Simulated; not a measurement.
# O_N in Si3N4 (P6_3/m), charge +1, part 2 of 2

One charge state (+1) of a substitutional impurity in Si3N4 (P6_3/m), run in a cell of 126 host atoms with 1 N taken out and 1 O put in.

Plane-wave PAW DFT, PBEsol; relaxation and single points of a defect supercell at fixed charge in a uniform background.

So far: The starting structure; Relaxing the atoms, PBEsol.

### 3. Single point on the relaxed structure

Level of this step: plane-wave PAW DFT, PBEsol; single point of a charged defect supercell on the structure relaxed with PBEsol; PAW set soft_1.

Defect states can disperse in a cell of this size, so the energy is taken again at a 2×2×2 shifted mesh, on the relaxed structure. This run also reports how far each state near the gap is spread.

The sampling is now a 2×2×2 shifted mesh.

Input file qp1.point/input.yaml:

```yaml
crystal:
  checkpoint: "../qp1.relax.run"
  host: checkpoint
total_charge: 1
basis:
  ecutwfc: 420
  xc_grid: 2
hamiltonian:
  xc: pbesol
  pseudopotentials: { kind: paw, paw: { folder: soft_1 }, xc_functional: pbe }
kpoints:
  mp_grid: { grid: [2, 2, 2], shift: [0.5, 0.5, 0.5] }
scf:
  occupations: { method: fermi_dirac, width: 0.01 }
  max_iter: 80
output:
  forces: true
  eigenvalues: true
  charged_corrections:
    epsilon: [4.29, 4.29, 4.37]
    static_epsilon: [8.29, 8.29, 8.25]
    defect_position: [0.576408, 0.453208, 0.583333]
  eigenstates: { localisation: true }
  populations: true
  band_densities: [{ bands: [v1, v1] }, { bands: [c1, c1] }]
  write_density: true
  write_potential: true
  volumetric_format: npy
checkpoint:
  read: "../qp1.relax.run"
  write: "../qp1.point.run"
  compress: false
  write_wavefunctions: false
  write_every: 100000
```

The run is started by

```sh
> dft run input.yaml --threads 8 --pin off --max-ram 22609MiB --backend cpu --events-out ev --progress --plain --runs-dir out
```

Numbers of over 12 decimals in the logs are rounded to 6 here.

Log:

```text
[...]
crystal.checkpoint: the structure is that of <dir>, a `relax` run, at its step 7: its result, under pbesol at a charge of 1 e; 126 atoms read, 0 with a starting moment; crystal.structure_sha256 for this input is
[...]
Crystal: 126 atoms, lattice volume = 1318.628 Å³
Basis set: ecut = 420 eV, 25805 PW (Γ), exchange–correlation on 180×180×120 points (8 copies of the dense FFT grid, shifted against one another)
Bands: 414, of which v1, the nominal top of the filled ones, is band 288 counted from 1 (287 counted from 0)
Symmetry: 1 space group operations
[...]
k-points: 4 of 8 (time reversal used)
[...]
SCF iter   4: F=-61155.071272 eV  HF=-61155.071272 eV  |F-HF|=2.25e-8  |Δ(HF+E_count)|=   5.18e-8  Δρ=1.02e-6  dr2=2.29e-8  ethr=1.74e-11  ⟨swp⟩=16.0  Hψ=11408  notcnv=0
SCF 1 converged in 4 iterations: F = -61155.071272 eV  dr2 = 2.29e-8
[...]
SCF converged after 4 iterations
Free energy (F): -61155.071272 eV
[...]
Internal energy: -61155.071272 eV  (E = F + TS)
E sigma→0 (E₀):  -61155.071272 eV
Fermi energy:    10.044042 eV
[...]
--- Forces (eV/Å), atoms counted from 1 ---
  atom   1  Si    -0.00020981     0.00202159    -0.00001214
  atom   2  Si     0.00327457    -0.00133753    -0.00144725
  [... 53 atoms left out ...]
  atom  56  Si    -0.00001144    -0.00309011    -0.00088863
  [... 2 atoms left out ...]
  atom  59  Si    -0.00122818     0.00139367    -0.00468340
  [... 2 atoms left out ...]
  atom  62  N      0.00115346    -0.00124540    -0.00116455
  [... 3 atoms left out ...]
  atom  66  N     -0.00045331     0.00178632    -0.00141255
  [... 7 atoms left out ...]
  atom  74  N      0.00010464     0.00098943     0.00134080
  [... 6 atoms left out ...]
  atom  81  N      0.00112323    -0.00046121    -0.00073988
  [... 1 atom left out ...]
  atom  83  O      0.00186145     0.00188564     0.00050450
  [... 17 atoms left out ...]
  atom 101  Si    -0.00183092     0.00094304     0.00413605
  [... 14 atoms left out ...]
  atom 116  N      0.00002730     0.00098807     0.00005863
  [... 6 atoms left out ...]
  atom 123  N      0.00137487    -0.00103421     0.00046806
  [... 3 atoms left out ...]
  max |Σ_I F_I| component: 5.32e-6 eV/Å
[...]
F Makov-Payne    = n/a  (the rows are of the electrons' constant alone; dft place-levels tells what screens the charge)
[...]
--- Band table (eV) ---
[...]
[... further k-points left out ...]
--- Löwdin populations: 126 sites ---
  site symbol       q [e]
     0     Si      2.6403
     1     Si      2.6398
  [... 53 atoms left out ...]
    55     Si      2.5977
  [... 2 atoms left out ...]
    58     Si      2.5886
  [... 2 atoms left out ...]
    61      N      5.9033
  [... 3 atoms left out ...]
    65      N      5.9015
  [... 7 atoms left out ...]
    73      N      5.8929
  [... 6 atoms left out ...]
    80      N      5.8949
  [... 1 atom left out ...]
    82      O      6.6623
  [... 17 atoms left out ...]
   100     Si      2.5886
  [... 14 atoms left out ...]
   115      N      5.8929
  [... 6 atoms left out ...]
   122      N      5.8949
  [... 3 atoms left out ...]
  spilling = 0.014031 (of n_electrons = 576.000000)
--- Band densities, each state counted as filled ---
  window                                       electrons  max residual (eV)  cut levels
  bands: [v1, v1]                               2.000000             1.9e-9           0
  bands: [c1, c1]                               2.000000             6.7e-5           0
```

Elapsed: 2 min, on 8 threads of Arm Neoverse V2, shared host; peak memory 9.1 GiB; 15 min of CPU time.

In the SCF lines HF is the Harris–Foulkes energy and dr2 the Hartree energy of the density residual, in eV; the loop may stop once dr2 is under the threshold and the program's other checks hold. Hψ counts applications of the Hamiltonian.

Under PBEsol at a 2×2×2 shifted mesh the largest force component on this structure is 0.00 eV/Å.

States next to the filling edge at the first k-point, on the run's own zero (eigenstates.tsv). The participation number counts the atoms that a state is spread over, of 126; bands count from 0.

```tsv
spin	band	energy (eV)	occupation	participation	largest share on	share
both	282	7.615	2.00	19.6	N19	0.09
both	283	7.663	2.00	59.1	N22	0.03
both	284	7.714	2.00	34.8	N104	0.06
both	285	7.827	2.00	28.3	N106	0.07
both	286	7.847	2.00	71.2	N105	0.03
both	287	7.915	2.00	40.4	N63	0.06
both	288	12.087	0.00	17.6	O83	0.12
both	289	12.664	0.00	87.5	Si59	0.03
both	290	12.696	0.00	83.5	Si17	0.04
both	291	12.725	0.00	104.6	Si51	0.02
both	292	12.950	0.00	87.7	Si56	0.04
```

Under PBEsol at the first k-point of a 2×2×2 shifted mesh, the highest filled state is spread over 40 of 126 atoms, and the lowest empty one, 4.17 eV above it, is spread over 18 of 126 atoms.

Valence electrons by atom (Löwdin), nearest atoms first, with the excess over far atoms of the same element, which can also hold differences between inequivalent host sites (the log counts sites from 0):

```tsv
atom	distance from the centre (Å)	electrons	excess
O83	0.01	6.662	-
Si59	1.80	2.589	-0.051
Si101	1.80	2.589	-0.051
Si56	1.83	2.598	-0.042
N62	2.77	5.903	0.003
N81	2.79	5.895	-0.005
N74	2.79	5.893	-0.007
N123	2.79	5.895	-0.005
```

Smooth density of the highest filled band in the ab plane at fractional z = 0.583, through the centre, with atoms of Si and N and O within 0.45 Å of it.

Values in units of 1e-2 Å⁻³, 13 rows by 16 columns, each cell a mean:
```
0.0 0.0 0.0 0.0 0.0 0.0 0.0 0.0 0.0 0.1 0.8 0.1 0.0 0.0 0.0 0.0
0.0 0.0 0.0 0.0 0.0 0.0 0.0 0.0 0.0 0.0 0.0 0.0 0.0 0.0 0.1 0.0
0.0 0.0 0.0 0.3 0.4 0.0 0.0 0.0 0.1 0.2 0.0 0.0 0.0 0.1 0.4 0.0
0.2 0.0 0.0 0.1 0.1 0.0 0.0 0.1 0.3 0.1 0.0 0.0 0.0 0.1 0.1 0.0
0.6 0.0 0.0 0.0 0.0 0.0 0.0 0.0 0.0 0.0 0.0 0.0 0.0 0.0 0.0 0.4
0.0 0.0 0.0 0.0 0.0 0.0 0.0 0.0 0.0 0.0 0.0 0.0 0.0 0.0 0.0 0.0
0.0 0.0 0.0 0.4 0.2 0.0 0.0 0.0 0.0 0.0 0.0 0.0 0.0 0.0 0.1 0.1
0.0 0.0 0.1 0.4 0.0 0.0 0.0 0.0 0.0 0.0 0.0 0.0 0.1 0.6 0.5 0.1
0.1 0.0 0.0 0.0 0.0 0.5 0.1 0.0 0.0 0.0 0.0 0.0 0.0 0.1 0.0 0.0
0.0 0.0 0.0 0.0 0.0 0.0 0.0 0.0 0.0 0.0 0.0 0.0 0.0 0.0 0.0 0.0
0.0 0.0 0.0 0.0 0.0 0.0 0.0 0.0 0.1 0.4 0.0 0.0 0.0 0.0 0.2 0.1
0.0 0.0 0.1 0.4 0.2 0.0 0.0 0.0 0.5 0.2 0.0 0.0 0.0 0.1 0.7 0.3
0.0 0.0 0.1 0.1 0.0 0.0 0.0 0.0 0.1 0.0 1.2 0.5 0.0 0.0 0.1 0.0
```
Columns run along a (13.2 Å), rows up along b (13.2 Å). Atoms in or near the plane, at fractional coordinates: Si at (0.02, 0.81), Si at (0.35, 0.47), Si at (0.69, 0.14), Si at (0.19, 0.21), Si at (0.53, 0.88), Si at (0.86, 0.55), Si at (0.12, 0.65), Si at (0.45, 0.31), Si at (0.79, 0.98), N at (0.00, 0.67), N at (0.33, 0.33), N at (0.67, 0.00), N at (0.21, 0.46), N at (0.55, 0.12) and more.

Smooth density of the lowest empty band in the ab plane at fractional z = 0.583, through the centre, with atoms of Si and N and O within 0.45 Å of it.

Ten steps, logarithmic in the rise over the least value, from '0' (0.00 Å⁻³) to '9' (0.28 Å⁻³), each cell a mean:
```
0000000000000000000000000000000100000
0000000000000000000000000000000000000
0000000000000000000000000000000000000
0000000000000000000000000000000000000
0000000012100000011100000001100010000
0000000000000000000112100111100000000
0000000000000000000010011111000000000
0000000000000000000011221100000000000
0000000000000000000111100122210000000
0000000000000000000000023454200000000
0000000000000000000000135553112210000
0000000000000000000015533431234200000
0000000000000000011279961100232100000
0000000000001100232378730000110110000
0000000000002321455322100000000100000
0000000011113531555531100000000000000
0000001233314531233210000000000000000
0000002333113333320000000000000000000
0000001111012344321000000000000000000
0000000000001222210000000000000000000
0000000000000111100000000000000000000
0000000000000000000000000000000012100
0000001000000000000000000000000000000
0000000000000000000000000000000000000
```
Columns run along a (13.2 Å), rows up along b (13.2 Å). Atoms in or near the plane, at fractional coordinates: Si at (0.02, 0.81), Si at (0.35, 0.47), Si at (0.69, 0.14), Si at (0.19, 0.21), Si at (0.53, 0.88), Si at (0.86, 0.55), Si at (0.12, 0.65), Si at (0.45, 0.31), Si at (0.79, 0.98), N at (0.00, 0.67), N at (0.33, 0.33), N at (0.67, 0.00), N at (0.21, 0.46), N at (0.55, 0.12) and more.

Valence density in the ab plane at fractional z = 0.583, through the centre, with atoms of Si and N and O within 0.45 Å of it. It is the smooth field of the valence electrons, not physical close to the nuclei.

Values in e/Å³, 13 rows by 16 columns, each cell a mean:
```
0.0 0.1 0.1 0.1 0.1 0.1 0.1 0.1 0.2 0.8 1.9 0.8 0.2 0.2 0.1 0.0
0.2 0.2 0.1 0.1 0.4 0.2 0.1 0.2 0.2 0.4 0.2 0.1 0.2 0.2 0.4 0.3
0.2 0.2 0.2 1.9 2.3 0.3 0.1 0.3 1.6 1.5 0.2 0.1 0.2 1.5 2.7 0.8
1.6 0.5 0.5 1.3 0.5 0.0 0.0 0.5 2.2 0.9 0.1 0.1 0.2 0.9 0.7 0.7
2.1 0.4 0.2 0.2 0.0 0.0 0.0 0.2 0.2 0.1 0.1 0.1 0.1 0.1 0.3 2.1
0.2 0.2 0.2 0.1 0.2 0.1 0.2 0.1 0.1 0.1 0.2 0.1 0.2 0.2 0.4 0.5
0.1 0.1 0.4 2.0 1.3 0.3 0.2 0.1 0.6 3.1 0.8 0.1 0.2 0.5 1.2 0.4
0.1 0.1 0.9 1.9 0.6 0.8 0.6 0.2 1.7 2.8 0.2 0.0 0.2 2.0 2.4 0.3
0.1 0.1 0.1 0.2 1.0 3.0 1.1 0.3 0.3 0.1 0.0 0.0 0.2 0.6 0.3 0.1
0.1 0.1 0.2 0.3 0.9 0.8 0.3 0.2 0.1 0.1 0.1 0.1 0.1 0.1 0.1 0.1
0.2 0.2 0.3 0.5 0.4 0.1 0.1 0.1 0.7 1.1 0.4 0.2 0.2 0.1 0.7 0.9
0.1 0.1 0.8 2.8 1.1 0.1 0.1 0.4 2.5 1.7 0.4 0.4 0.2 0.7 2.9 1.1
0.0 0.1 0.7 1.1 0.2 0.1 0.1 0.2 0.4 0.3 1.9 1.8 0.4 0.6 0.5 0.1
```
Columns run along a (13.2 Å), rows up along b (13.2 Å). Atoms in or near the plane, at fractional coordinates: Si at (0.02, 0.81), Si at (0.35, 0.47), Si at (0.69, 0.14), Si at (0.19, 0.21), Si at (0.53, 0.88), Si at (0.86, 0.55), Si at (0.12, 0.65), Si at (0.45, 0.31), Si at (0.79, 0.98), N at (0.00, 0.67), N at (0.33, 0.33), N at (0.67, 0.00), N at (0.21, 0.46), N at (0.55, 0.12) and more.

From the caveats of place-levels on the PBEsol run of this state at a 2×2×2 shifted mesh, each cut to its opening words:

- charge +1: it parts from the run at its places by a charge that spreads by about 2.3 Å along one vector (1.5 Å or more is wide), by its potential at epsilon [4.29, 4.29, [...]

### 4. Summary of results

```yaml
charge: +1
total_moment: none, the run has no spin polarisation
energy_gained_in_the_first_finished_relaxation_of_this_state_as_set_up: 5.43 eV, from the randomly displaced start
largest_displacement_from_the_ideal_sites: 0.09 Å
neighbours_of_o83: Si 1.80, Si 1.80, Si 1.84, N 2.77, N 2.79, N 2.79, N 2.79, N 2.79, N 2.83, N 2.83 Å
move_of_o83_off_its_site: 0.01 Å
highest_filled_state_at_the_first_k_point: spread over 40 of 126 atoms
lowest_empty_state_at_the_first_k_point: 4.17 eV above it, spread over 18 of 126 atoms
```

In words: At charge +1 the cell relaxes by 5.43 eV from its start (a figure that depends in part on that start) in its first finished relaxation; after the last one (PBEsol) atoms stand up to 0.09 Å from the ideal sites; at the first k-point the highest filled state is spread over 40 of 126 atoms and the lowest empty one lies 4.17 eV above it. place-levels (PBEsol) holds charge +1 at 0 μB, and puts (+1/0) at 3.50 eV (no change of the lowest state) above the valence top, with a gap of 4.19 eV. The energy fell by 5.432 eV from the randomly displaced start; against the sites as typed, Si56 ends farthest off, by 0.09 Å, once the mean shift is taken out. Against a neutral run at the same places, place-levels reads the difference in charge as wide (2.30 Å where it is widest against the cell, wide from 1.51 Å); the carrier so read can be that of either run. What this leaves open: the images are only 8.7 Å apart; PBEsol makes the gap too small and tends to spread out bound carriers.

[Logs are printed without paths, hosts, clocks, repeated set-up lines and the standing remarks that a program may print on its own settings, such as how far it seeks lower states.]

[Hosts, paths, dates, database ids (printed as entryN), source tags and the programs' standing remarks are cut or masked in the printed files.]

[A defect's name tells the site on which it was built; relaxed atoms can leave that site.]

[For some hosts the program warned that the k-mesh of the response run may be too coarse for force constants and the static dielectric constant; such warnings are not shown here.]
